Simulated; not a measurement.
# Bands by layer and vacuum level of monolayer HoBrO, part 5 of 5

Aim: the bands that angle-resolved photoemission would see on monolayer HoBrO, and the vacuum level. Spin–orbit coupling is left out of the bands unless a step names it.

DFT, LDA+U, plane-wave PAW, default files, scalar-relativistic.

So far, gap on the k-mesh (eV): step 2 (the crystal that the slab is cut from) 2.95.

In doubt: a part-filled 4f shell, where there is one, can sit in one of many states, so energies may not be the lowest and differences between runs may mislead; derivatives with an open 4f shell can jump between states, which bears on forces and vibrations.

## (5) Before relaxation

The unrelaxed cell shows how much of the result comes from relaxation.

input.yaml

```yaml
crystal:
  lattice:
    - [3.8066852, 0.0, 0.0]
    - [0.0, 3.8066852, 0.0]
    - [0.0, 0.0, 20.5454435403]
  atoms:
    - { symbol: Br, position: [0.0, 0.5, 0.634955557] }
    - { symbol: Ho, position: [0.5, 0.0, 0.554470981], spin: 4.0 }
    - { symbol: O, position: [0.0, 0.0, 0.5] }
    - { symbol: O, position: [0.5, 0.5, 0.5] }
    - { symbol: Ho, position: [0.0, 0.5, 0.445529019], spin: 4.0 }
    - { symbol: Br, position: [0.5, 0.0, 0.365044443] }
magnetization:
  spin_polarized: true
kpoints:
  mp_grid: { grid: [8, 8, 1] }
scf:
  occupations: { method: fermi_dirac, width: 0.02 }
  n_extra_bands: 9
hamiltonian:
  xc: lda
  pseudopotentials: { kind: paw }
  hubbard: [{ species: Ho, l: f, u_eff: 6 }]
output:
  forces: true
  write_potential: true
  volumetric_format: []
  efg: { contact_densities: true }
  dos:
    projected: true
    de: 0.05
    e_range: [-30, 12]
    method: { smearing: { sigma: 0.12, scheme: gaussian } }
  eigenstates:
    kpoints:
      - [0.5, 0.5, 0.0]
      - [0.475, 0.475, 0.0]
      - [0.45, 0.45, 0.0]
      - [0.425, 0.425, 0.0]
      - [0.4, 0.4, 0.0]
      - [0.375, 0.375, 0.0]
      # [... 40 more points ...]
      - [0.5, 0.42857143, 0.0]
      - [0.5, 0.46428571, 0.0]
    e_range: [-8.0, 6.0]
    unfold:
      supercell_matrix: [[1, 0, 0], [0, 1, 0], [0, 0, 1]]
      layers:
        axis: 3
        edges: [0.170354, 0.44614, 0.44624, 0.55376, 0.55386, 0.829646]
```

The run is started by

```bash
dft run input.yaml --threads 4 --pin off --max-ram 8192MiB --backend cpu --events-out ev --progress --plain --runs-dir out
```

Numbers of over 12 decimals in the logs are rounded to 6 here.

The program printed:

```text
[...]
Crystal: 6 atoms, lattice volume = 297.721 Å³
Basis set: ecut = 420 eV, 5829 PW (Γ)
Bands: 48, of which v1, the nominal top of the filled ones, is band 34 counted from 1 (33 counted from 0)
Symmetry: 16 space group operations
[...]
k-points: 15 of 64
[...]
SCF iter   1: F=—  HF=-28713.061924 eV  |F-HF|=—  |Δ(HF+E_count)|=         —  Δρ=5.69e-2 (↑3.63e-2 ↓5.69e-2)  dr2=2.61e1  dr2_m=1.36e0  M=8.000 μB ∫|m|=8.037 μB  β_m=0.30  ethr=3.10e-3  ⟨swp⟩=7.3  Hψ=6620  notcnv=0  defer=8
[...]
SCF iter   7: F=—  HF=-28707.603435 eV  |F-HF|=—  |Δ(HF+E_count)|=   3.42e-4  Δρ=7.01e-5 (↑5.55e-5 ↓7.01e-5)  dr2=3.86e-5  dr2_m=2.79e-6  M=8.000 μB ∫|m|=8.044 μB  β_m=0.89  ethr=4.74e-7  ⟨swp⟩=2.0  Hψ=2853  notcnv=0
Bands: 43, of which v1, the nominal top of the filled ones, is band 34 counted from 1 (33 counted from 0)
Symmetry: 8 space group operations
k-points: 21 of 64
[...]
SCF iter   1: F=—  HF=-28707.645521 eV  |F-HF|=—  |Δ(HF+E_count)|=         —  Δρ=1.14e-2 (↑7.26e-5 ↓1.14e-2)  dr2=4.14e-2  dr2_m=8.83e-2  M=8.000 μB ∫|m|=8.063 μB  ethr=1.47e-6  ⟨swp⟩=12.4  Hψ=14052  notcnv=0  defer=36
[...]
SCF iter  11: F=-28707.653144 eV  HF=-28707.653144 eV  |F-HF|=6.73e-10  |Δ(HF+E_count)|=  9.82e-10  Δρ=2.65e-7 (↑1.40e-7 ↓2.65e-7)  dr2=1.17e-10  dr2_m=8.86e-11  M=8.000 μB ∫|m|=8.071 μB  ethr=2.20e-12  ⟨swp⟩=6.4  Hψ=11961  notcnv=0
SCF 1 converged in 11 iterations: F = -28707.653144 eV  dr2 = 1.17e-10
[...]
SCF converged after 18 iterations (7 of them in the search for the orbital order of the open f shells)
[...]
Magnetization: 8.0000 μB (38.0000 up, 30.0000 down)
Absolute magnetization: 8.0573 μB (∫|ρ↑−ρ↓|, with the PAW one-centre terms)
[...]
Per-site moments (μB) at R_I (Å): [(-0.00574075, 1.303121), (3.924193, 0.910791), (-0.00322748, 0.910791), (-0.00322748, 0.910791), (3.924193, 0.910791), (-0.00574075, 1.303121)]
Free energy (F): -28707.653144 eV
[...]
Internal energy: -28707.653144 eV  (E = F + TS)
E sigma→0 (E₀):  -28707.653144 eV
Fermi energy:    0.100784 eV
[...]
--- Forces (eV/Å), atoms counted from 1 ---
  atom   1  Br     0.00000000     0.00000000    -0.28174670
  atom   2  Ho     0.00000000    -0.00000000    -0.00625347
  atom   3  O      0.00000000    -0.00000000     0.00000000
  atom   4  O      0.00000000    -0.00000000    -0.00000000
  atom   5  Ho     0.00000000    -0.00000000     0.00625347
  atom   6  Br     0.00000000     0.00000000     0.28174670
  max |Σ_I F_I| component: 2.02e-28 eV/Å
[...]
atom   1  Br V_zz =    -8.635452   η = 0.0331   by run symmetry: allowed
[...]
atom   2  Ho V_zz =   +16.102044   η = 0.0363   by run symmetry: allowed
[...]
atom   3  O  V_zz =    +0.474190   η = 0.0635   by run symmetry: allowed
[...]
atom   4  O  V_zz =    +0.474190   η = 0.0635   by run symmetry: allowed
[...]
atom   5  Ho V_zz =   +16.102044   η = 0.0363   by run symmetry: allowed
[...]
atom   6  Br V_zz =    -8.635452   η = 0.0331   by run symmetry: allowed
[...]
--- Band table (eV; the first three rows and the last of 42) ---
  k-point 0 ↑: bands = [... 30 lower, -2.7789, -2.5137, -2.4982, -1.8322, -1.8294, -1.7277, -1.4381, -1.4360, ... 5 higher]
  k-point 1 ↑: bands = [... 30 lower, -2.9118, -2.6540, -2.3767, -2.2810, -1.8288, -1.7596, -1.6746, -1.4567, ... 5 higher]
  k-point 2 ↑: bands = [... 30 lower, -3.0714, -3.0365, -2.9637, -2.7157, -1.8416, -1.8047, -1.7345, -1.4861, ... 5 higher]
  k-point 20 ↓: bands = [... 30 lower, 1.7794, 1.8057, 1.8222, 1.8330, 1.8522, 1.8739, 1.9114, 1.9114, ... 5 higher]
Occupation matrices written to <dir>
```

Run time: 43 s. Hardware: 4 threads of Arm Neoverse V2, shared host; peak memory 1.2 GiB.

Numbers from this step:

| Quantity | Value |
| --- | --- |
| free energy | -28707.6531 eV |
| Fermi energy | 0.1008 eV |
| absolute magnetization | 8.057 μB |
| site moments | -0.005741, 3.924, -0.003227, -0.003227, 3.924, -0.005741 μB |
| symmetry operations | 8 |
| gap on the k-mesh | 3.069 eV |
| share of occupied states in no projected shell | 0.0031 of the occupied states in the window |
| ionisation potential, upper face | 7.473 eV |
| upper vacuum level less the lowest empty level (Kohn–Sham affinity) | 4.404 eV |
| ionisation potential, lower face | 7.473 eV |

A(k,E), total, spin up over k along the path and E. Zero: valence-band maximum.

Ten even steps from '_' (0.0 eV⁻¹) to '@' (9.1 eV⁻¹), each cell a mean:
```
======----::::==--::............______....__....======++====
______________....--..______..--++++**++======--..__________
....______..::----::::::--::::::--::..::::::::----..____....
::::::::::....______--::::::--..__________________..::::::::
________________________..__________________________________
____________________________________________________________
____________________________________________________________
____________________________________________________________
____________________________________________________________
____________________________________________________________
____________________________________________________________
__________....::----==******++====--------::::______________
####++++====--::==++++------==------------====****==******##
----==++++++**##==----========++==::..::--------==++==------
----------::____......__________::++++::____::--::::====----
====----========..________________..::++****::..::------====
________..::::::--======================--==++++::__________
--------::......::::::..__..........____________::----------
________________________....________________________________
____________________________________________________________
####%%%%%%@@@@@@@@@@@@@@@@@@@@@@@@@@@@@@@@@@@@%%%%%%%%%%####
++++++++++++++++++++++++++++++++====================++++++++
```
Columns: k along the path (Å⁻¹) from 0 to 2.82; rows upwards: E (eV) from -6.16 to 6.62.

Peaks of A(k,E) at the labelled points: for each region the eleven nearest the zero at most, each over 6 % of that point's highest, and the highest may be left out; weight and spread sum the levels within three half widths or 0.3 eV, so near peaks share levels. Peaks of the spectral function, the first 40 of 99 rows:

| point | weight on | E (eV) | A (1/eV) | weight near the peak | rms spread of levels (eV) |
| --- | --- | --- | --- | --- | --- |
| M | total | -3.82 | 9.253 | 4 | 0.15 |
| M | total | -3.72 | 12.84 | 4 | 0.152 |
| M | total | -3.4 | 12.62 | 5 | 0.191 |
| M | total | -3.18 | 13.99 | 6 | 0.179 |
| M | total | -2.9 | 7.404 | 3 | 0.116 |
| M | total | -2.08 | 28.86 | 8 | 0.058 |
| M | total | -1.1 | 15.72 | 7 | 0.1 |
| M | total | -0.96 | 18.77 | 8 | 0.11 |
| M | total | -0.86 | 21.83 | 8 | 0.11 |
| M | total | -0.52 | 19.73 | 5 | 0.122 |
| M | total | 3.28 | 33.39 | 8 | 0.045 |
| M | top | -3.72 | 1.439 | 0.539 | 0.167 |
| M | top | -3.4 | 3.067 | 1.138 | 0.162 |
| M | top | -3.18 | 3.703 | 1.529 | 0.176 |
| M | top | -2.9 | 1.869 | 0.77 | 0.115 |
| M | top | -2.08 | 13.71 | 3.749 | 0.058 |
| M | top | -0.96 | 1.676 | 0.493 | 0.089 |
| M | top | -0.88 | 1.584 | 0.493 | 0.089 |
| M | top | -0.52 | 8.071 | 1.79 | 0.077 |
| M | top | 3.28 | 8.687 | 2.086 | 0.045 |
| M | top | 4.94 | 5.057 | 1.557 | 0.123 |
| M | top | 5.18 | 5.275 | 1.557 | 0.123 |
| M | middle | -3.82 | 7.443 | 3.2 | 0.149 |
| M | middle | -3.72 | 9.953 | 2.914 | 0.137 |
| M | middle | -3.4 | 6.428 | 2.704 | 0.204 |
| M | middle | -3.18 | 6.523 | 2.922 | 0.182 |
| M | middle | -2.9 | 3.66 | 1.454 | 0.117 |
| M | middle | -2.18 | 2.157 | 0.5 | 0.055 |
| M | middle | -1.1 | 14.49 | 6.206 | 0.103 |
| M | middle | -0.96 | 15.41 | 7.009 | 0.112 |
| M | middle | -0.86 | 18.73 | 7.009 | 0.112 |
| M | middle | -0.52 | 3.587 | 1.418 | 0.148 |
| M | middle | 3.28 | 15.92 | 3.806 | 0.045 |
| Γ | total | -3.42 | 10.79 | 8 | 0.124 |
| Γ | total | -3.2 | 26.38 | 7 | 0.091 |
| Γ | total | -2.8 | 17.99 | 4 | 0.048 |
| Γ | total | -1.34 | 14.32 | 5 | 0.122 |
| Γ | total | -1.22 | 9.888 | 6 | 0.143 |
| Γ | total | -1.06 | 14.88 | 6 | 0.143 |
| Γ | total | -0.98 | 9.758 | 4 | 0.09 |

The DOS has structure finer than the step of the table below, so its rows give means over 1 eV, whole bins alone (the curve runs from -24.5 to 5.46 eV). Peaks (eV: height): total -6.3: 28.1, -5.5: 24.4, -3.2: 15.6, 3.3: 29.3; Ho 4f -6.3: 27.7, -5.5: 24.0, -3.2: 11.5, 3.3: 28.7; Br 4p -1.1: 4.71, -0.4: 10.0; O 2p -2.6: 4.63, -1.1: 4.61, -0.5: 4.22; Ho 5d -12.9: 1.37, -2.7: 1.76, -1.1: 0.957, 5.2: 3.46.

The DOS by E, zero at the valence-band maximum; means over each step; 7 of 10 lines; values in states/eV/cell:

| E (eV) | total | Ho 4f | Br 4p | O 2p | Ho 5d | Br 4s | Ho 6s |
| --- | --- | --- | --- | --- | --- | --- | --- |
| -24 | 0 | 0 | 0 | 0 | 0 | 0 | 0 |
| -23 | 1.40 | 9.8e-4 | 0.00358 | 0.00905 | 0.0406 | 8.4e-4 | 0.0166 |
| -22 | 5.99 | 0.00193 | 0.0104 | 0.0848 | 0.0864 | 0.00247 | 0.0306 |
| -21 | 4.50 | 9.8e-4 | 0.00728 | 0.0873 | 0.0431 | 0.00211 | 0.00969 |
| -20 | 0.118 | 0 | 1.3e-4 | 0.00147 | 4.4e-4 | 2.3e-5 | 1.7e-4 |
| -19 | 0 | 0 | 0 | 0 | 0 | 0 | 0 |
| -18 | 0 | 0 | 0 | 0 | 0 | 0 | 0 |
| -17 | 0 | 0 | 0 | 0 | 0 | 0 | 0 |
| -16 | 0.934 | 0.0142 | 3.1e-4 | 4.5e-4 | 0.113 | 0.00187 | 0.0681 |
| -15 | 3.06 | 0.0286 | 8.6e-4 | 0.00185 | 0.398 | 0.00186 | 0.0989 |
| -14 | 0.00164 | 0 | 0 | 0 | 2.0e-4 | 1.9e-5 | 6.9e-6 |
| -13 | 4.00 | 0.00785 | 0.00338 | 0.00168 | 0.427 | 3.40 | 0.123 |
| -12 | 0.00152 | 0 | 0 | 0 | 1.8e-4 | 0.00133 | 2.4e-6 |
| -11 | 0 | 0 | 0 | 0 | 0 | 0 | 0 |
| -10 | 0 | 0 | 0 | 0 | 0 | 0 | 0 |
| -9 | 0 | 0 | 0 | 0 | 0 | 0 | 0 |
| -8 | 0 | 0 | 0 | 0 | 0 | 0 | 0 |
| -7 | 0.321 | 0.316 | 8.9e-5 | 0.00338 | 5.1e-4 | 3.7e-5 | 1.6e-4 |
| -6 | 11.5 | 11.3 | 0.00510 | 0.0855 | 0.0206 | 0.00278 | 0.00440 |
| -5 | 2.20 | 2.18 | 0.00151 | 0.0129 | 0.00286 | 6.2e-4 | 6.6e-4 |
| -4 | 2.36 | 0.903 | 0.135 | 0.880 | 0.329 | 0.0213 | 0.0590 |
| -3 | 10.1 | 4.86 | 0.818 | 3.07 | 1.12 | 0.0378 | 0.112 |
| -2 | 5.18 | 0.246 | 2.22 | 1.78 | 0.665 | 0.0269 | 0.139 |
| -1 | 8.13 | 0.178 | 4.55 | 2.69 | 0.504 | 0.0189 | 0.0821 |
| 0 | 4.18 | 0.0569 | 2.87 | 1.09 | 0.107 | 0.00705 | 0.00724 |
| 1 | 0 | 0 | 0 | 0 | 0 | 0 | 0 |
| 2 | 0 | 0 | 0 | 0 | 0 | 0 | 0 |
| 3 | 7.82 | 7.63 | 0.0281 | 0.0665 | 0.0651 | 0.00230 | 0.00517 |
| 4 | 0.222 | 0.177 | 8.7e-4 | 0.00430 | 0.0126 | 0.00274 | 0.0213 |

The planar mean, electrostatic potential oscillates, so the rows of the table below give means over windows of 1.28 Å about each position, cut where the curve ends. Its maxima inside the range that stand out by 2 % of the span (Å: eV): 8.3: -1.68, 9.6: -5.17, 11.0: -5.17, 12.3: -1.68. Its minima: 7.6: -6.01, 9.1: -7.07, 10.3: -6.76, 11.4: -7.07, 13.0: -6.01.

From the valence-band maximum. Planar mean, electrostatic potential against z; means over each step:

| z (Å) | planar mean, electrostatic potential (eV) |
| --- | --- |
| 0.64 | 7.47 |
| 1.92 | 7.47 |
| 3.20 | 7.47 |
| 4.48 | 7.47 |
| 5.76 | 7.16 |
| 7.04 | -0.629 |
| 8.32 | -3.90 |
| 9.60 | -6.15 |
| 10.88 | -6.14 |
| 12.16 | -3.96 |
| 13.44 | -1.22 |
| 14.72 | 7.09 |
| 16.00 | 7.47 |
| 17.28 | 7.47 |
| 18.56 | 7.47 |
| 19.84 | 7.47 |

The two runs compared:

| quantity | this run | base run | difference |
| --- | --- | --- | --- |
| ionisation potential, upper face (eV) | 7.473 | 7.2556 | 0.217 |
| upper vacuum level less the lowest empty level (Kohn–Sham affinity) (eV) | 4.4037 | 4.0177 | 0.386 |
| gap on the k-mesh (eV) | 3.0693 | 3.2378 | -0.169 |

One result that differs is the upper vacuum level less the lowest empty level (Kohn–Sham affinity), 4.40 eV against 4.02 eV.

## (6) Results

* ionisation potential: 7.26 eV
* electron affinity (Kohn–Sham): 4.02 eV

The valence top of monolayer HoBrO lies 7.26 eV below the vacuum and the lowest empty level 4.02 eV. The scalar-relativistic gap is 0.29 eV wider than in the crystal as given, the usual direction, since the bands that disperse along the stacking narrow in few sheets; relaxation of the sheet may add to it. At 21.2 eV the valence spectrum has its highest listed peaks within 10.8 eV at 0.6 eV (Br 4p), 1.2 eV (Br 4p), 1.8 eV (Br 4p), 2.7 eV (mixed, O 2p leading) and 3.3 eV (O 2p). At 1486.7 eV the valence spectrum has its highest listed peaks within 13 eV at 3.0 eV (Ho 4f), 5.3 eV (Ho 4f) and 6.1 eV (Ho 4f). The shell named is the one with most of the intensity, cross sections included, not always the one with most states there. With the starting cell and positions, the ionisation potential moves from 7.26 to 7.47 eV. The state is magnetic, reached from one typed start. The structure comes from a computed Materials Project entry, not from a measurement. Band theory can't give the multiplets or the screened and unscreened peaks that open f shells show in photoemission, so the f part is a rough guide. Spin–orbit coupling is left out, which matters for the heavy atoms here. The affinity uses the Kohn–Sham gap, which is too small, so the true affinity is lower and the true ionisation potential usually higher.

[Logs are printed without paths, hosts, clocks, repeated set-up lines and the standing remarks that a program may print on its own settings, such as how far it seeks lower states.]

[Hosts, paths, dates, database ids (printed as entryN), source tags and the programs' standing remarks are cut or masked in the printed files.]

[Maps of the electrostatic potential energy from the program leave out the sawtooth potential of an applied field or a dipole correction, so their vacuum need not be flat; work functions include it.]
